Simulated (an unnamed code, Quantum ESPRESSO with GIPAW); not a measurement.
## Solid-state NMR of LiBH4 by GIPAW

Aim: the magnetic shielding tensor of every site in LiBH4 and the field gradients at its nuclei.

Calculated with Quantum ESPRESSO with GIPAW 8.0dev (patched build); DFT, PBEsol, plane-wave PAW (pslibrary 1.0.0 recipes), scalar-relativistic, GIPAW; a patched development version of the program.

## (1) Starting point

It takes space group F-43m (No. 216, cubic). The conventional cell has a = 5.711 Å, b = 5.711 Å, c = 5.711 Å, α = 90.00°, β = 90.00°, γ = 90.00°. B has 4 H at 1.22 Å nearest. Nearest to Li lie 12 H at 2.37 Å. Nearest to H lie 1 B at 1.22 Å. Farther neighbours are not listed.

The cell is a computed entry of the Materials Project; it need not be the form that is stable at ambient conditions.

This structure had its atoms relaxed beforehand (DFT, PBEsol, plane-wave PAW, default files (PAW set soft_2), scalar-relativistic, the unnamed code), starting from the database entry, since shieldings follow bond lengths closely.

## (2) The SCF step

First the ground state. The response equations take the occupied wavefunctions as exact, so conv_thr is set much tighter than for an energy. No empty states are asked for: the response is solved without them. The mesh has a spacing of 0.28 Å⁻¹ at most. The PAW files were made with ld1.x from the pslibrary 1.0.0 recipes, with GIPAW reconstruction switched on.

Contents of scf.in:

```
&control
  calculation = 'scf'
  prefix = 'x'
  outdir = './tmp/'
  pseudo_dir = './'
/
&system
  ibrav = 0
  nat = 6
  ntyp = 3
  ecutwfc = 55
  ecutrho = 330
  nbnd = 5
/
&electrons
  conv_thr = 1.0d-10
  mixing_beta = 0.7
  electron_maxstep = 100
/
ATOMIC_SPECIES
  B 10.810 B.pbesol-n-kjpaw_psl.1.0.0-gipaw.UPF
  Li 6.940 Li.pbesol-sl-kjpaw_psl.1.0.0-gipaw.UPF
  H 1.008 H.pbesol-kjpaw_psl.1.0.0-gipaw.UPF
CELL_PARAMETERS angstrom
  0.00000000 2.85531900 2.85531900
  2.85531900 0.00000000 2.85531900
  2.85531900 2.85531900 0.00000000
ATOMIC_POSITIONS crystal
  B 0.50000000 0.50000000 0.50000000
  Li 0.00000000 -0.00000000 0.00000000
  H 0.12846817 0.62384394 0.62384394
  H 0.62384394 0.62384394 0.62384394
  H 0.62384394 0.62384394 0.12846817
  H 0.62384394 0.12846817 0.62384394
K_POINTS automatic
  7 7 7 0 0 0
```

On the command line:

```sh
> mpirun -np 4 pw.x -nk 4 -in scf.in > scf.out
```

What it wrote:

```text
using ibrav=0 with symmetry is DISCOURAGED, use correct ibrav instead

     bravais-lattice index     =            0
     lattice parameter (alat)  =       7.6308  a.u.
     unit-cell volume          =     314.1887 (a.u.)^3
     number of atoms/cell      =            6
     number of atomic types    =            3
     number of electrons       =        10.00
     number of Kohn-Sham states=            5
     kinetic-energy cutoff     =      55.0000  Ry
     charge density cutoff     =     330.0000  Ry
     scf convergence threshold =      1.0E-10
     mixing beta               =       0.7000
     number of iterations used =            8  plain     mixing
     Exchange-correlation= SLA-PW-PSX-PSC
                           (   1   4  10   8   0   0   0)
[...]
B                 3.00    10.81000     B ( 1.00)
     Li                3.00     6.94000     Li( 1.00)
     H                 1.00     1.00800     H ( 1.00)

     24 Sym. Ops. (no inversion) found
[...]
number of k points=    20
[...]
Dense  grid:    31879 G-vectors     FFT dimensions: (  45,  45,  45)

     Smooth grid:    17261 G-vectors     FFT dimensions: (  40,  40,  40)

     Check: negative core charge=   -0.000001

     Initial potential from superposition of free atoms

     starting charge       9.9949, renormalised to      10.0000
     Starting wfcs are   13 randomized atomic wfcs

     Self-consistent Calculation

     iteration #  1     ecut=    55.00 Ry     beta= 0.70
     Davidson diagonalization with overlap
     ethr =  1.00E-02,  avg # of iterations =  2.0

     total energy              =     -30.72896902 Ry
     estimated scf accuracy    <       0.48091268 Ry

     iteration #  2     ecut=    55.00 Ry     beta= 0.70
     Davidson diagonalization with overlap
     ethr =  4.81E-03,  avg # of iterations =  2.0

     total energy              =     -30.82641875 Ry
     estimated scf accuracy    <       0.05895082 Ry

     iteration #  3     ecut=    55.00 Ry     beta= 0.70
     Davidson diagonalization with overlap
     ethr =  5.90E-04,  avg # of iterations =  2.7

     total energy              =     -30.84183828 Ry
     estimated scf accuracy    <       0.00053150 Ry

[...]
total energy              =     -30.84385519 Ry
[...]
iteration # 15     ecut=    55.00 Ry     beta= 0.70
     Davidson diagonalization with overlap
     ethr =  1.91E-11,  avg # of iterations =  2.0

     total energy              =     -30.84385519 Ry
     estimated scf accuracy    <          1.3E-10 Ry

     iteration # 16     ecut=    55.00 Ry     beta= 0.70
     Davidson diagonalization with overlap
     ethr =  1.27E-12,  avg # of iterations =  4.8

     End of self-consistent calculation
     [one-electron energies left out]

!    total energy              =     -30.84385519 Ry
     total all-electron energy =       -69.097638 Ry
     estimated scf accuracy    <          9.6E-11 Ry

     The total energy is the sum of the following terms:
     one-electron contribution =     -10.22076804 Ry
     hartree contribution      =       6.09835314 Ry
     xc contribution           =      -9.20632499 Ry
     ewald contribution        =     -12.62975876 Ry
     one-center paw contrib.   =      -4.88535654 Ry

     convergence has been achieved in  16 iterations
[...]
JOB DONE.
```

It converged in 16 cycles to an estimated accuracy of 1e-10 Ry, on 20 irreducible k-points.

## (3) GIPAW: job nmr

The job finds the current that a weak uniform field induces (applied as a long wave, q_gipaw) and the field that this current makes at each nucleus. On atoms with p or d valence electrons much of the paramagnetic part arises close to the nucleus, where the PAW partial waves rebuild the true states. pawproj makes the reconstruction use the PAW data sets' own projectors.

Contents of nmr.in:

```
&inputgipaw
  job = 'nmr'
  prefix = 'x'
  tmp_dir = './tmp/'
  restart_mode = 'from_scratch'
  verbosity = 'low'
  q_gipaw = 0.01
  spline_ps = .true.
  conv_threshold = 1.0d-14
  use_nmr_macroscopic_shape = .false.
  pawproj(1) = .true.
  pawproj(2) = .true.
  pawproj(3) = .true.
/
```

On the command line:

```sh
> mpirun -np 4 gipaw.x -in nmr.in > nmr.out
```

What it wrote:

```text
[banner, memory and clock lines left out]
[a note of our patched build left out]

     Parallelizing q-star over 1 images

     IMPORTANT: XC functional enforced from input :
     Exchange-correlation= PBESOL
                           (   1   4  10   8   0   0   0)
     Any further DFT definition will be discarded
     Please, verify this is what you really want

     Check: negative core charge=   -0.000001
[...]
projs nearly linearly dependent: l=0  n1,n2= 1, 2  s=  0.99970544
[...]
alpha_pv=     87.4164 eV

     spline_ps is .false., expect some extrapolation errors

     q-space interpolation up to    66.00 Rydberg

     GIPAW job: nmr
     NMR macroscopic correction: no
[...]
Computing the magnetic susceptibility     isolve=0    ethr=  0.1000E-13
     Starting from scratch
     k-point #    1 of    20      pool #  1
[...]
End of magnetic susceptibility calculation

     f-sum rule (1st term):
            -8.7494         -0.0000         -0.0000
            -0.0000         -8.7494         -0.0000
             0.0000          0.0000         -8.7494

     f-sum rule (2nd term):
             0.0091          0.0000          0.0000
             0.0000          0.0091          0.0000
             0.0000          0.0000          0.0091

     f-sum rule (should be    -8.7399):
            -8.7403         -0.0000         -0.0000
            -0.0000         -8.7403         -0.0000
             0.0000          0.0000         -8.7403

[... susceptibilities left out ...]
     Contributions to the NMR chemical shifts: -------------------------------

     Macroscopic shape contribution in ppm:                    0.00
             0.0000          0.0000          0.0000
             0.0000          0.0000          0.0000
             0.0000          0.0000          0.0000

     Core contribution in ppm:

     Atom  1  B   pos: (  0.707107  0.707107  0.707107)  core sigma:         164.77
     Atom  2  Li  pos: (  0.000000  0.000000  0.000000)  core sigma:           0.00
     Atom  3  H   pos: (  0.882249  0.531965  0.531965)  core sigma:           0.00
     Atom  4  H   pos: (  0.882249  0.882249  0.882249)  core sigma:           0.00
     Atom  5  H   pos: (  0.531965  0.531965  0.882249)  core sigma:           0.00
     Atom  6  H   pos: (  0.531965  0.882249  0.531965)  core sigma:           0.00

     Bare contribution in ppm:

     Atom  1  B   pos: (  0.707107  0.707107  0.707107)  bare sigma:          -4.73
[...]
Atom  2  Li  pos: (  0.000000  0.000000  0.000000)  bare sigma:          14.79
[...]
Atom  3  H   pos: (  0.882249  0.531965  0.531965)  bare sigma:          22.31
[...]
Atom  4  H   pos: (  0.882249  0.882249  0.882249)  bare sigma:          22.31
[...]
Atom  5  H   pos: (  0.531965  0.531965  0.882249)  bare sigma:          22.31
[...]
Atom  6  H   pos: (  0.531965  0.882249  0.531965)  bare sigma:          22.31
[...]
Diamagnetic contribution in ppm:

     Atom  1  B   pos: (  0.707107  0.707107  0.707107)  dia sigma:           3.32
[...]
Atom  2  Li  pos: (  0.000000  0.000000  0.000000)  dia sigma:          71.57
[...]
Atom  3  H   pos: (  0.882249  0.531965  0.531965)  dia sigma:           1.04
[...]
Atom  4  H   pos: (  0.882249  0.882249  0.882249)  dia sigma:           1.04
[...]
Atom  5  H   pos: (  0.531965  0.531965  0.882249)  dia sigma:           1.04
[...]
Atom  6  H   pos: (  0.531965  0.882249  0.531965)  dia sigma:           1.04
[...]
Paramagnetic contribution in ppm:

     Atom  1  B   pos: (  0.707107  0.707107  0.707107)  para sigma:         -20.24
[...]
Atom  2  Li  pos: (  0.000000  0.000000  0.000000)  para sigma:          -0.91
[...]
Atom  3  H   pos: (  0.882249  0.531965  0.531965)  para sigma:           0.00
[...]
Atom  4  H   pos: (  0.882249  0.882249  0.882249)  para sigma:           0.00
[...]
Atom  5  H   pos: (  0.531965  0.531965  0.882249)  para sigma:           0.00
[...]
Atom  6  H   pos: (  0.531965  0.882249  0.531965)  para sigma:           0.00
[...]
Paramagnetic US occ-occ contribution in ppm:

     Atom  1  B   pos: (  0.707107  0.707107  0.707107)  para_oo sigma:          -0.01
[...]
Atom  2  Li  pos: (  0.000000  0.000000  0.000000)  para_oo sigma:          -0.00
[...]
Atom  3  H   pos: (  0.882249  0.531965  0.531965)  para_oo sigma:           0.00
[...]
Atom  4  H   pos: (  0.882249  0.882249  0.882249)  para_oo sigma:           0.00
[...]
Atom  5  H   pos: (  0.531965  0.531965  0.882249)  para_oo sigma:           0.00
[...]
Atom  6  H   pos: (  0.531965  0.882249  0.531965)  para_oo sigma:           0.00
[...]
Paramagnetic US L_R Q_R contribution in ppm:

     Atom  1  B   pos: (  0.707107  0.707107  0.707107)  para_lq sigma:          -2.82
[...]
Atom  2  Li  pos: (  0.000000  0.000000  0.000000)  para_lq sigma:          -0.05
[...]
Atom  3  H   pos: (  0.882249  0.531965  0.531965)  para_lq sigma:           0.00
[...]
Atom  4  H   pos: (  0.882249  0.882249  0.882249)  para_lq sigma:           0.00
[...]
Atom  5  H   pos: (  0.531965  0.531965  0.882249)  para_lq sigma:           0.00
[...]
Atom  6  H   pos: (  0.531965  0.882249  0.531965)  para_lq sigma:           0.00
[...]
Total NMR chemical shifts in ppm: ---------------------------------------
     (adopting the Simpson convention for anisotropy and asymmetry)-----------

     Atom  1  B   pos: (  0.707107  0.707107  0.707107)  Total sigma:         140.29
           140.2911         -0.0000         -0.0000
            -0.0000        140.2911         -0.0000
            -0.0000         -0.0000        140.2911

     B       1    anisotropy:      0.00    eta:    0.0000
[...]
Atom  2  Li  pos: (  0.000000  0.000000  0.000000)  Total sigma:          85.40
            85.3976          0.0000          0.0000
            -0.0000         85.3976          0.0000
             0.0000          0.0000         85.3976

     Li      2    anisotropy:      0.00    eta:    0.0000
[...]
Atom  3  H   pos: (  0.882249  0.531965  0.531965)  Total sigma:          23.35
            23.3514         -1.6853         -1.6853
            -1.6853         23.3514          1.6853
            -1.6853          1.6853         23.3514

     H       3    anisotropy:      5.06    eta:    0.0000
[...]
Atom  4  H   pos: (  0.882249  0.882249  0.882249)  Total sigma:          23.35
[... its tensor is left out ...]
     Atom  5  H   pos: (  0.531965  0.531965  0.882249)  Total sigma:          23.35
[... its tensor is left out ...]
     Atom  6  H   pos: (  0.531965  0.882249  0.531965)  Total sigma:          23.35
[... its tensor is left out ...]
```

The f-sum rule is met to 4.0e-4 of 8.7 (0.005 %). Converged shieldings require that this miss be small, but a small miss does not prove them.

From the symmetric part of each tensor, with principal values σ11 ≤ σ22 ≤ σ33: σ_iso is their mean, the span is σ33 − σ11 and the skew 3(σ_iso − σ22)/span. (gipaw.x prints an anisotropy in another convention.)

```
site  atom no.  atoms in cell  σ_iso (ppm)  span (ppm)  skew
   B         1              1        140.3         0.0     -
  Li         2              1        85.40        0.00     -
   H         3              4        23.35        5.06  1.00
```

The macroscopic shape term is switched off. For a spherical sample the valence susceptibility of this run would add about 6 ppm to every site, a rough estimate, since the susceptibility converges slowly and lacks part of the PAW terms. Differences within the crystal don't depend on it, but shieldings of different compounds can't be compared to better than a few ppm without it.

B and Li sit on cubic site symmetry, where the tensor must be isotropic. An axis of order three or more runs through H, so two principal values coincide and the skew is ±1. In this run the largest span is that of H (site symmetry 3m), with principal values 21.67, 21.67 and 26.72 ppm. On H the most shielded direction lies along its short bond to B.

How the isotropic values are made up (ppm). The core part is that of the free atom's core; bare is the current of the smooth valence states; the last two are what the PAW spheres add to the diamagnetic and the paramagnetic current:

```
site   core  bare  reconstruction, dia  reconstruction, para
   B  164.8  -4.7                  3.3                 -23.1
  Li    0.0  14.8                 71.6                  -1.0
   H    0.0  22.3                  1.0                   0.0
```

## (4) Quadrupolar couplings

2H has a quadrupole moment, which couples to the field gradient and broadens the lines. The gradient is a property of the ground-state density and needs no response; it is taken from a second code that counts the whole PAW charge. C_Q = eQV_zz/h, with Q = 0.00285783 barn for 2H.

This step: DFT, PBEsol, plane-wave PAW, default files (PAW set soft_2), scalar-relativistic, field gradients (unnamed code), on the same atoms.

Contents of input.yaml:

```yaml
crystal:
  lattice:
    - [0.0, 2.855319, 2.855319]
    - [2.855319, 0.0, 2.855319]
    - [2.855319, 2.855319, 0.0]
  atoms:
    - { symbol: B, position: [0.5, 0.5, 0.5] }
    - { symbol: Li, position: [0.0, 0.0, 0.0] }
    - { symbol: H, position: [0.1284681722, 0.6238439426, 0.6238439426] }
    - { symbol: H, position: [0.6238439426, 0.6238439426, 0.6238439426] }
    - { symbol: H, position: [0.6238439426, 0.6238439426, 0.1284681722] }
    - { symbol: H, position: [0.6238439426, 0.1284681722, 0.6238439426] }
kpoints:
  mp_grid: { grid: [7, 7, 7] }
scf:
  occupations: { method: fixed }
hamiltonian:
  xc: pbesol
output:
  forces: false
  stress: false
  efg:
    quadrupole_moments_barn: { B: 0.04059, Li: -0.0401, H: 0.00285783 }
```

On the command line:

```sh
> dft run input.yaml --threads 4 --pin off --max-ram 8192MiB --backend cpu --events-out ev --progress --plain --runs-dir out
```

What it wrote:

```text
[... set-up, SCF cycles and energies left out ...]
--- PAW observables at the nuclei: V_zz in 10²¹ V/m², potentials from the cell's mean, atoms counted from 1 ---
  atom   1  B  V_zz =    +0.000000   η = 0.0000   by run symmetry: forbidden   C_q = +0.0000 MHz
  atom   2  Li V_zz =    +0.000000   η = 0.0000   by run symmetry: forbidden   C_q = -0.0000 MHz
  atom   3  H  V_zz =    +1.759439   η = 0.0000   by run symmetry: allowed   C_q = +0.1216 MHz
  atom   4  H  V_zz =    +1.759439   η = 0.0000   by run symmetry: allowed   C_q = +0.1216 MHz
  atom   5  H  V_zz =    +1.759439   η = 0.0000   by run symmetry: allowed   C_q = +0.1216 MHz
  atom   6  H  V_zz =    +1.759439   η = 0.0000   by run symmetry: allowed   C_q = +0.1216 MHz
[the lines on potentials at the nuclei are left out]
```

Run time: 0.47 s. Hardware: 4 threads; peak memory 0.33 GiB; 1 s of CPU time.

gipaw.x (job efg) gives them too; on PAW files it lacks the augmentation charge of neighbouring atoms. V_zz in 10²¹ V/m²:

```
site  unnamed  gipaw.x  η_Q, first  η_Q, second
   H   1.759    1.528        0.00         0.00
```

Among gradients over 0.05 the ratio is farthest from one on H, by 13 %; the first column is used below.

## (5) Sites, surroundings and shifts

A shielding is counted from the bare nucleus and a shift from a reference compound, with the opposite sign. A fitted line does better than one reference, as its slope takes up part of the functional's error. For ¹H and ⁷Li, with little paramagnetic shielding, slope and scatter come mostly from geometry, vibration and the shape term.

Shifts follow from reference lines fitted to measured solids with this functional and these files. 7Li: δ = (87.45 − σ), zero at aqueous Li+, fitted to 8 measured values, from Li2CO3, Li2O, Li2S, Li2Si2O5, LiBr, LiCl, LiF and LiPF6, with a scatter of 0.96 ppm r.m.s., with σ taken with the shape term of a sphere (6.4 ppm here); 1H: δ = (29.62 − σ) / 1.196, zero at TMS, fitted to 10 measured values, from Ca(BH4)2, Ca(OH)2, CsH2PO4, LiH, MgH2, NaH, NaOH and NH4H2PO4, with a scatter of 0.63 ppm r.m.s. (this compound left out), with σ taken with the shape term of a sphere (6.4 ppm here). Kinds of site that fitted badly were split off after the misses were seen, so the scatter is that of the points kept.

Covalently bonded atoms count as neighbours within 1.18 times the sum of their radii. Otherwise a cation's neighbours lie within 1.2 times its shortest bond (1.3 for large cations, each anion's radius taken off where they differ), and an anion's are the cations that count it.

```
site  atom no.  atoms in cell  surroundings  bonds (Å)  δ_iso (ppm)  C_Q (MHz)   η_Q
   B         1              1           BH4      1.225            -       0.00  0.00
  Li         2              1         LiH12      2.370        -4.40      0.000  0.00
   H         3              4    bound to B      1.225        -0.15      0.122  0.00
```

Simulated spectrum, 7Li fast MAS, 20 T (331.0 MHz), lines broadened by 0.5 ppm; rigid lattice, with dipolar and J couplings and satellite transitions left out: a single narrow line at -4.39 ppm.

Simulated spectrum, 1H MAS at 62.5 kHz, 11.7 T (498.2 MHz), lines broadened by 0.5 ppm; rigid lattice, with dipolar and J couplings left out: a single narrow line at -0.15 ppm.

## (6) Results

```json
{
 "7Li shift": "-4.40 ppm",
 "1H shift": "-0.15 ppm",
 "2H size of C_Q": "0.122 MHz",
 "11B shielding without shape term": "140.3 ppm"
}
```

In words: 7Li has one site (LiH12), with isotropic shift -4.40 ppm. 1H has one site (bound to B), with isotropic shift -0.15 ppm. No sound run at another cutoff or mesh is at hand, so convergence rests on the f-sum rule and on experience with these files. Hydrogen's values are less sure: spans of ¹H carry errors of some ppm on PAW files, the bulk susceptibility matters on its narrow scale, and it is treated as a fixed classical nucleus at 0 K. Groups such as BH4 often reorient fast at room temperature, which averages anisotropies and couplings that this rigid-lattice calculation keeps whole. This build of gipaw.x prints that it is not audited and that its numbers are no references by themselves. It also reports spline_ps as false although the input sets it; why was not traced.

[Banner, clock, file and message-heading lines were taken out of the pw.x and gipaw.x logs.]

[Logs are printed without paths, hosts, clocks, repeated set-up lines and the standing remarks that a program may print on its own settings, such as how far it seeks lower states.]

[Hosts, paths, dates, database ids (printed as entryN), source tags and the programs' standing remarks are cut or masked in the printed files.]

[Where no reference line passes its bar on scatter, no shift is given, so a measured shift of this compound may stand uncompared.]
